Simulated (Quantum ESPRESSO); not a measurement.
# Monolayer T-MgBr2: surface electronic structure, part 5 of 7

Wanted: the bands by layer, the work function or ionisation potential, and valence spectra of monolayer T-MgBr2.

Quantum ESPRESSO 7.5; DFT, PBEsol, plane waves, ultrasoft GBRV pseudopotentials, scalar-relativistic.

So far. Step 2 (The crystal that the slab is cut from): At this level the gap is 4.12 eV on the k-mesh of the self-consistent run, which can miss the band edges.

### 6. Projected DOS and spectra (continued)

Sums over each group's atoms; left-over states aren't shared out by site. Site centres, by row:

| group | element | shell | occupied states | centre of occupied part (eV) | centre up to the window's top (eV) |
| --- | --- | --- | --- | --- | --- |
| layer 1 | Br | 4s | 1.948 | -12.9 | -12.45 |
| layer 1 | Br | 4p | 5.651 | -1.462 | -1.108 |
| layer 2 | Mg | 3s | 0.5944 | -6 | 2.197 |
| layer 3 | Br | 4s | 1.948 | -12.9 | -12.45 |
| layer 3 | Br | 4p | 5.651 | -1.462 | -1.108 |

The spectra weight each projected shell by its atomic cross section (Dirac–Hartree–Slater) and angular factor, for linear light with the analyser at 10° from the polarisation. Broadening, on top of any smearing of the DOS itself: a Gaussian of 0.3 eV and a Lorentzian of 0.1 eV plus 0.05 times the binding energy (full widths). Each atom is damped by exp[−depth/(λ cos θ)], θ = 0° from the normal, λ from the universal curve. Curves are cut 10 eV under the photon energy, above any shell that the free atom's threshold puts out of reach, or at the lower edge of the window: 11.2 eV at 21.2 eV, 15.6 eV at 60 eV, 15.6 eV at 1486.7 eV and 15.6 eV at 9251.7 eV. A star in tables and legends marks shells that hold the states left over by the projection (1.2 % of the filled ones), a stand-in for orbitals that the files don't project on. Dipole terms alone, which is rough above 3 keV; no background, satellites or final-state effects.

Share of each shell in the spectrum's area (%), by photon energy:

| shell | 21.2 eV | 60 eV | 1486.7 eV | 9251.7 eV |
| --- | --- | --- | --- | --- |
| Br 4s | 0.0 | 54.1 | 35.8 | 68.7 |
| Br 4p | 99.8 | 40.2 | 63.4 | 30.8 |
| Mg 3s | 0.2 | 4.9 | 0.8 | 0.5 |

Cross sections used, in Mb an electron:

| shell | 21.2 eV | 60 eV | 1486.7 eV | 9251.7 eV |
| --- | --- | --- | --- | --- |
| Br 4s | - | 0.093 | 0.0013 | 2.9e-5 |
| Br 4p | 3.2 | 0.057 | 8.7e-4 | 6.5e-6 |
| Mg 3s | 0.12 | 0.058 | 1.8e-4 | 1.4e-6 |

### 7. Bands by layer

The bands are solved at chosen points on the fixed potential, and their plane-wave coefficients give each state's share by layer.

File bands.in:

```
&control
  calculation = 'bands'
  prefix = 'pes'
  outdir = './tmp'
  pseudo_dir = './pp'
  verbosity = 'high'
/
&system
  ibrav = 0
  nat = 3
  ntyp = 2
  ecutwfc = 40.0
  ecutrho = 200.0
  occupations = 'smearing'
  nbnd = 20
  smearing = 'fd'
  degauss = 0.00147
/
&electrons
  conv_thr = 3e-09
  mixing_beta = 0.3
  electron_maxstep = 120
  mixing_mode = 'local-TF'
  diago_full_acc = .true.
/
ATOMIC_SPECIES
Br 79.9040 br_pbesol_v1.4.uspp.F.UPF
Mg 24.3050 mg_pbesol_v1.4.uspp.F.UPF
CELL_PARAMETERS angstrom
 3.781173420 0.000000000 0.000000000
 -1.890586710 3.274592240 0.000000000
 0.000000000 0.000000000 18.130000000
ATOMIC_POSITIONS crystal
Br 0.333333330 0.666666670 0.583238250
Mg 0.000000000 0.000000000 0.500000000
Br 0.666666670 0.333333330 0.416761750
K_POINTS crystal
48
 0.33333333 0.33333333 0.00000000 1
 0.31666667 0.31666667 0.00000000 1
 0.30000000 0.30000000 0.00000000 1
 0.28333333 0.28333333 0.00000000 1
 0.26666667 0.26666667 0.00000000 1
 0.25000000 0.25000000 0.00000000 1
 ! [... 40 more points ...]
 0.36666667 0.26666667 0.00000000 1
 0.35000000 0.30000000 0.00000000 1
```

The run is started by

```
$ OMP_NUM_THREADS=1 mpirun -n 8 pw.x -nk 8 -in bands.in > bands.out
```

The program printed:

```text
[banner, memory and clock lines left out]
Program PWSCF v.7.5 starts

          URL

     Atomic positions and unit cell read from directory:
     ./tmp/pes.save/

     Message from routine setup:
     using ibrav=0 with symmetry is DISCOURAGED, use correct ibrav instead

     G-vector sticks info

     bravais-lattice index     =            0
     lattice parameter (alat)  =       7.1454  a.u.
     unit-cell volume          =    1514.8800 (a.u.)^3
     number of atoms/cell      =            3
     number of atomic types    =            2
     number of electrons       =        24.00
     number of Kohn-Sham states=           20
     kinetic-energy cutoff     =      40.0000  Ry
     charge density cutoff     =     200.0000  Ry
     Exchange-correlation= SLA  PW   PSX  PSC
                           (   1   4  10   8   0   0   0)

     celldm(1)=   7.145382  celldm(2)=   0.000000  celldm(3)=   0.000000
     celldm(4)=   0.000000  celldm(5)=   0.000000  celldm(6)=   0.000000

     crystal axes: (cart. coord. in units of alat)
               a(1) = (   1.000000   0.000000   0.000000 )
               a(2) = (  -0.500000   0.866025   0.000000 )
               a(3) = (   0.000000   0.000000   4.794808 )

     reciprocal axes: (cart. coord. in units 2 pi/alat)
               b(1) = (  1.000000  0.577350 -0.000000 )
               b(2) = (  0.000000  1.154701  0.000000 )
               b(3) = (  0.000000 -0.000000  0.208559 )

     PseudoPot. # 1 for Br read from file:
     ./pp/br_pbesol_v1.4.uspp.F.UPF
     Pseudo is Ultrasoft + core correction, Zval =  7.0
     Generated by new atomic code, or converted to UPF format
     Using radial grid of  879 points,  6 beta functions with:
                l(1) =   0
                l(2) =   0
                l(3) =   1
                l(4) =   1
                l(5) =   2
                l(6) =   2
     Q(r) pseudized with  8 coefficients,  rinner =    1.200   1.200   1.200
                                                       1.200   1.200

     PseudoPot. # 2 for Mg read from file:
     ./pp/mg_pbesol_v1.4.uspp.F.UPF
     Pseudo is Ultrasoft, Zval = 10.0
     Generated by new atomic code, or converted to UPF format
     Using radial grid of  821 points,  7 beta functions with:
                l(1) =   0
                l(2) =   0
                l(3) =   0
                l(4) =   1
                l(5) =   1
                l(6) =   2
                l(7) =   2
     Q(r) pseudized with  8 coefficients,  rinner =    1.200   1.200   1.200
                                                       1.200   1.200

     atomic species   valence    mass     pseudopotential
     Br                7.00    79.90400     Br( 1.00)
     Mg               10.00    24.30500     Mg( 1.00)

     12 Sym. Ops., with inversion, found

                                    s                        frac. trans.

      isym =  1     identity

 cryst.   s( 1) = (     1          0          0      )
                  (     0          1          0      )
                  (     0          0          1      )

 cart.    s( 1) = (  1.0000000 -0.0000000  0.0000000 )
                  (  0.0000000  1.0000000  0.0000000 )
                  (  0.0000000  0.0000000  1.0000000 )

      isym =  2     180 deg rotation - cart. axis [1,0,0]

 cryst.   s( 2) = (     1          0          0      )
                  (    -1         -1          0      )
                  (     0          0         -1      )

 cart.    s( 2) = (  1.0000000  0.0000000  0.0000000 )
                  (  0.0000000 -1.0000000  0.0000000 )
                  (  0.0000000  0.0000000 -1.0000000 )

      isym =  3     120 deg rotation - cryst. axis [0,0,1]

 cryst.   s( 3) = (     0          1          0      )
                  (    -1         -1          0      )
                  (     0          0          1      )

 cart.    s( 3) = ( -0.5000000 -0.8660254  0.0000000 )
                  (  0.8660254 -0.5000000  0.0000000 )
                  (  0.0000000  0.0000000  1.0000000 )

      isym =  4     120 deg rotation - cryst. axis [0,0,-1]

 cryst.   s( 4) = (    -1         -1          0      )
                  (     1          0          0      )
                  (     0          0          1      )

 cart.    s( 4) = ( -0.5000000  0.8660254  0.0000000 )
                  ( -0.8660254 -0.5000000  0.0000000 )
                  (  0.0000000  0.0000000  1.0000000 )

      isym =  5     180 deg rotation - cryst. axis [0,1,0]

 cryst.   s( 5) = (    -1         -1          0      )
[...]
cart.    s( 5) = ( -0.5000000 -0.8660254  0.0000000 )
[...]
isym =  6     180 deg rotation - cryst. axis [1,1,0]

 cryst.   s( 6) = (     0          1          0      )
[...]
cart.    s( 6) = ( -0.5000000  0.8660254  0.0000000 )
[...]
isym =  7     inversion

 cryst.   s( 7) = (    -1          0          0      )
[...]
cart.    s( 7) = ( -1.0000000  0.0000000  0.0000000 )
[...]
isym =  8     inv. 180 deg rotation - cart. axis [1,0,0]

 cryst.   s( 8) = (    -1          0          0      )
[...]
cart.    s( 8) = ( -1.0000000 -0.0000000  0.0000000 )
[...]
isym =  9     inv. 120 deg rotation - cryst. axis [0,0,1]

 cryst.   s( 9) = (     0         -1          0      )
[...]
cart.    s( 9) = (  0.5000000  0.8660254  0.0000000 )
[...]
isym = 10     inv. 120 deg rotation - cryst. axis [0,0,-1]

 cryst.   s(10) = (     1          1          0      )
[...]
cart.    s(10) = (  0.5000000 -0.8660254  0.0000000 )
[...]
isym = 11     inv. 180 deg rotation - cryst. axis [0,1,0]

 cryst.   s(11) = (     1          1          0      )
                  (     0         -1          0      )
                  (     0          0          1      )

 cart.    s(11) = (  0.5000000  0.8660254  0.0000000 )
                  (  0.8660254 -0.5000000  0.0000000 )
                  (  0.0000000  0.0000000  1.0000000 )

      isym = 12     inv. 180 deg rotation - cryst. axis [1,1,0]

 cryst.   s(12) = (     0         -1          0      )
                  (    -1          0          0      )
                  (     0          0          1      )

 cart.    s(12) = (  0.5000000 -0.8660254  0.0000000 )
                  ( -0.8660254 -0.5000000  0.0000000 )
                  (  0.0000000  0.0000000  1.0000000 )

   Cartesian axes

     site n.     atom                  positions (alat units)
         1        Br     tau(   1) = (  -0.0000000   0.5773503   2.7965153  )
[...]
k(    5) = (   0.2666667   0.4618802   0.0000000), wk =   0.0416667
        k(    6) = (   0.2500000   0.4330127   0.0000000), wk =   0.0416667
        k(    7) = (   0.2333333   0.4041452   0.0000000), wk =   0.0416667
        k(    8) = (   0.2166667   0.3752777   0.0000000), wk =   0.0416667
        k(    9) = (   0.2000000   0.3464102   0.0000000), wk =   0.0416667
        k(   10) = (   0.1833333   0.3175426   0.0000000), wk =   0.0416667
        k(   11) = (   0.1666667   0.2886751   0.0000000), wk =   0.0416667
        k(   12) = (   0.1500000   0.2598076   0.0000000), wk =   0.0416667
        k(   13) = (   0.1333333   0.2309401   0.0000000), wk =   0.0416667
        k(   14) = (   0.1166667   0.2020726   0.0000000), wk =   0.0416667
        k(   15) = (   0.1000000   0.1732051   0.0000000), wk =   0.0416667
        k(   16) = (   0.0833333   0.1443376   0.0000000), wk =   0.0416667
[...]
cryst. coord.
[...]
k(   41) = (   0.4666667   0.0666667   0.0000000), wk =   0.0416667
        k(   42) = (   0.4500000   0.1000000   0.0000000), wk =   0.0416667
        k(   43) = (   0.4333333   0.1333333   0.0000000), wk =   0.0416667
        k(   44) = (   0.4166667   0.1666667   0.0000000), wk =   0.0416667
        k(   45) = (   0.4000000   0.2000000   0.0000000), wk =   0.0416667
        k(   46) = (   0.3833333   0.2333333   0.0000000), wk =   0.0416667
        k(   47) = (   0.3666667   0.2666667   0.0000000), wk =   0.0416667
        k(   48) = (   0.3500000   0.3000000   0.0000000), wk =   0.0416667

     Dense  grid:    72245 G-vectors     FFT dimensions: (  36,  36, 160)

     Smooth grid:    51815 G-vectors     FFT dimensions: (  30,  30, 144)

     Dynamical RAM for                 wfc:       1.98 MB

     Dynamical RAM for     wfc (w. buffer):       1.98 MB

     Dynamical RAM for           str. fact:       2.20 MB

     Dynamical RAM for           local pot:       0.00 MB

     Dynamical RAM for          nlocal pot:       5.43 MB

     Dynamical RAM for                qrad:       3.03 MB

     Dynamical RAM for          rho,v,vnew:       8.05 MB

     Dynamical RAM for           G-vectors:       4.53 MB

     Dynamical RAM for          h,s,v(r/c):       0.07 MB

     Dynamical RAM for          <psi|beta>:       0.02 MB

     Dynamical RAM for                 psi:       3.95 MB

     Dynamical RAM for                hpsi:       3.95 MB

     Dynamical RAM for                spsi:       3.95 MB

     Dynamical RAM for      wfcinit/wfcrot:       3.96 MB

     Dynamical RAM for           addusdens:      29.49 MB

     The potential is recalculated from file :
     ./tmp/pes.save/charge-density

     negative rho (up, down):  7.984E-05 0.000E+00
     Starting wfcs are   13 randomized atomic wfcs +    7 random wfcs

     Band Structure Calculation
     Davidson diagonalization with overlap

     Computing kpt #:     1  of     6 on this pool

     Computing kpt #:     2  of     6 on this pool

     Computing kpt #:     3  of     6 on this pool

     Computing kpt #:     4  of     6 on this pool

     Computing kpt #:     5  of     6 on this pool
     c_bands:  1 eigenvalues not converged

     Computing kpt #:     6  of     6 on this pool
     c_bands:  1 eigenvalues not converged

     ethr =  1.25E-11,  avg # of iterations =102.8

     End of band structure calculation

          k = 0.3333 0.5774 0.0000 (  6525 PWs)   bands (ev):

   -77.6192 -44.5792 -44.5792 -44.5756 -16.8149 -16.8149  -6.8665  -6.3474
    -6.3474  -5.7227  -4.5797  -4.5797   2.5862   4.1892   4.1892   5.7784
     6.2104   6.2104   6.3313   6.6344

          k = 0.3167 0.5485 0.0000 (  6509 PWs)   bands (ev):

   -77.6192 -44.5794 -44.5791 -44.5756 -16.8326 -16.8016  -6.8869  -6.3621
    -6.3128  -5.6902  -4.6295  -4.5316   2.5828   4.1377   4.2302   5.7059
     6.1025   6.2060   6.3530   6.6526

          k = 0.3000 0.5196 0.0000 (  6501 PWs)   bands (ev):

   -77.6192 -44.5796 -44.5789 -44.5756 -16.8564 -16.7917  -6.9265  -6.3963
    -6.2262  -5.6058  -4.6842  -4.4822   2.5793   4.0579   4.2774   5.5780
     5.9343   6.1018   6.3541   6.6303

          k = 0.2833 0.4907 0.0000 (  6495 PWs)   bands (ev):

   -77.6192 -44.5796 -44.5787 -44.5756 -16.8866 -16.7860  -6.9593  -6.4278
    -6.1158  -5.4900  -4.7400  -4.4339   2.5831   3.9652   4.3114   5.4386
     5.7634   5.9465   6.2744   6.5465

          k = 0.2667 0.4619 0.0000 (  6491 PWs)   bands (ev):

   -77.6192 -44.5797 -44.5785 -44.5757 -16.9232 -16.7850  -6.9734  -6.4422
    -5.9985  -5.3564  -4.7915  -4.3886   2.5978   3.8720   4.3140   5.2819
     5.6031   5.8149   6.1045   6.3955

          k = 0.2500 0.4330 0.0000 (  6479 PWs)   bands (ev):

   -77.6192 -44.5797 -44.5783 -44.5757 -16.9658 -16.7890  -6.9653  -6.4322
    -5.8851  -5.2131  -4.8311  -4.3478   2.6235   3.7870   4.2713   5.1130
     5.4544   5.7184   5.8875   6.1929

          k = 0.2333 0.4041 0.0000 (  6473 PWs)   bands (ev):

   -77.6192 -44.5796 -44.5781 -44.5757 -17.0139 -16.7978  -6.9359  -6.3942
    -5.7841  -5.0653  -4.8498  -4.3125   2.6581   3.7151   4.1729   4.9671
     5.3088   5.5971   5.6580   5.9869

          k = 0.2167 0.3753 0.0000 (  6457 PWs)   bands (ev):

   -77.6192 -44.5795 -44.5779 -44.5758 -17.0664 -16.8115  -6.8898  -6.3268
    -5.7000  -4.9170  -4.8397  -4.2835   2.6975   3.6584   4.0198   4.8672
     5.1459   5.4277   5.4411   5.8157

          k = 0.2000 0.3464 0.0000 (  6455 PWs)   bands (ev):

[...]
4.9456   5.2543   5.2712   5.7033

          k = 0.1833 0.3175 0.0000 (  6451 PWs)   bands (ev):

[...]
4.7129   5.1004   5.1985   5.6536

          k = 0.1667 0.2887 0.0000 (  6443 PWs)   bands (ev):

[...]
4.5177   4.9815   5.2111   5.6541

          k = 0.1500 0.2598 0.0000 (  6453 PWs)   bands (ev):

[...]
4.3492   4.9066   5.2375   5.6874

          k = 0.1333 0.2309 0.0000 (  6465 PWs)   bands (ev):

[...]
4.2027   4.8836   5.2020   5.7364

          k = 0.1167 0.2021 0.0000 (  6479 PWs)   bands (ev):

[...]
4.1063   4.9125   5.1104   5.7854

          k = 0.1000 0.1732 0.0000 (  6475 PWs)   bands (ev):

[...]
4.0860   4.9831   5.0134   5.8022

          k = 0.0833 0.1443 0.0000 (  6463 PWs)   bands (ev):

[...]
4.1308   4.9448   5.0755   5.6659

[...]
k = 0.4667 0.3464 0.0000 (  6474 PWs)   bands (ev):

[...]
5.5139   6.2927   6.3684   6.7759

          k = 0.4500 0.3753 0.0000 (  6486 PWs)   bands (ev):

[...]
5.2869   6.3515   6.4126   6.8844

          k = 0.4333 0.4041 0.0000 (  6474 PWs)   bands (ev):

[...]
5.0685   6.4008   6.4673   6.9000

          k = 0.4167 0.4330 0.0000 (  6478 PWs)   bands (ev):

[...]
5.1116   6.4357   6.5182   6.8697

          k = 0.4000 0.4619 0.0000 (  6493 PWs)   bands (ev):

   -77.6192 -44.5799 -44.5784 -44.5757 -16.8852 -16.7918  -7.1097  -6.5641
    -5.8485  -5.3655  -4.6761  -4.4639   2.3822   3.8698   4.1167   4.8442
     5.3223   6.4426   6.5350   6.8475

          k = 0.3833 0.4907 0.0000 (  6499 PWs)   bands (ev):

   -77.6192 -44.5798 -44.5786 -44.5756 -16.8669 -16.7922  -7.0316  -6.4932
    -6.0314  -5.4842  -4.6791  -4.4789   2.4841   4.0389   4.1922   5.0168
     5.5798   6.4060   6.4958   6.8369

          k = 0.3667 0.5196 0.0000 (  6489 PWs)   bands (ev):

   -77.6192 -44.5796 -44.5788 -44.5756 -16.8485 -16.7955  -6.9539  -6.4242
    -6.1894  -5.6009  -4.6585  -4.5034   2.5479   4.1485   4.1798   5.3412
     5.8573   6.3253   6.4285   6.7860

          k = 0.3500 0.5485 0.0000 (  6503 PWs)   bands (ev):

   -77.6192 -44.5794 -44.5790 -44.5756 -16.8308 -16.8028  -6.8913  -6.3698
    -6.3034  -5.6892  -4.6233  -4.5372   2.5787   4.1706   4.1968   5.6519
     6.1023   6.2337   6.3680   6.6872

     XML data file, pseudopotentials, collected wavefunctions

                                        0.00s GPU  (     647 calls)
```

Run time: 26 s. Hardware: 8 MPI ranks of Arm Neoverse V2, shared host.

A(k,E), total over k along the path and E. Zero: valence-band maximum.

Ten even steps from '_' (0.01 eV⁻¹) to '@' (4.79 eV⁻¹), each cell a mean:
```
++++====--::::++==----::::::------==--::..__________::++++++
______..::==++**##**++==--==++++++----::::--::::::==--______
........::::::....--::::::::::--------------------..____....
........______::::__::::::::::....----::..________..::::::..
__________________::..______..::..______::::::::::::________
____________________..::::::..______________________________
____________________________________________________________
____________________________________________________________
____________________________________________________________
____________________________________________________________
____________________________________________________________
____________________________________________________________
____________________________________________________________
__________________..::======::::....________________________
..::::::----++##%%%%@@@@@@@@@@@@##**++++++++======--::::::..
====--==++++==::==++--::..::--========--====++++============
..::--::::::--==--..____________::::::------------++++--::..
--------------..__________________..--..____________..------
++==------::::::::::..........::::::::------::::::::----==++
..::::::....________............______..::------------::::..
____________________________________________________________
____________________________________________________________
```
Columns: k along the path (Å⁻¹) from 0 to 2.62; rows upwards: E (eV) from -4.75 to 8.16.

A(k,E), top over k along the path and E. Zero: valence-band maximum.

Ten even steps from '_' (0.00 eV⁻¹) to '@' (1.58 eV⁻¹), each cell a mean:
```
--------::....--................::::::::____________::--====
______..::==++++**====--------====--::::::::::::::--::______
............::....--::........::--::::::::::::::::..______..
......________..::__..::::::::__..::::..____________........
__________________::..______..::..______............________
____________________..::::::..______________________________
____________________________________________________________
____________________________________________________________
____________________________________________________________
____________________________________________________________
____________________________________________________________
____________________________________________________________
____________________________________________________________
__________________..::==++==::::....________________________
..::::::::--++##%%%%@@@@@@@@@@@@##**++++++++======--::::....
====--==++++==::--==--::....--======------====++==--========
..::--::::::--==--..____________::::::------::::--====--::..
------::::--::..__________________..::..____________..------
++==------::::::..................::::::--::::::::::::----++
....::::..____________........________..::::::::::::::::::..
____________________________________________________________
____________________________________________________________
```
Columns: k along the path (Å⁻¹) from 0 to 2.62; rows upwards: E (eV) from -4.75 to 8.16.

A(k,E), middle over k along the path and E. Zero: valence-band maximum.

Ten even steps from '0' (0.00 eV⁻¹) to '9' (1.16 eV⁻¹), each cell a mean:
```
998642243210001222210000003899
001235545310001222234443465100
223344411210001223333344420122
333211122012222023442000024543
000000001210001210013444430000
000000000013332000000000000000
000000000000000000000000000000
000000000000000000000000000000
000000000000000000000000000000
000000000000000000000000000000
000000000000000000000000000000
000000000000000000000000000000
000000000000000000000000000000
000000000012221100000000000000
122223345566666654444332222221
443333222332112333333345433344
112223332000000022123333354211
333333210000000001210000001333
653333444332223344443222223346
122221001122222110123333333321
000000000000000000000000000000
000000000000000000000000000000
```
Columns: k along the path (Å⁻¹) from 0 to 2.62; rows upwards: E (eV) from -4.75 to 8.16.

[end of part 5 of 7]

[Logs are printed without paths, hosts, clocks, repeated set-up lines and the standing remarks that a program may print on its own settings, such as how far it seeks lower states.]

[Hosts, paths, dates, database ids (printed as entryN), source tags and the programs' standing remarks are cut or masked in the printed files.]

[Maps of the electrostatic potential energy from the unnamed code leave out the sawtooth potential of an applied field or a dipole correction, so their vacuum need not be flat; work functions include it.]
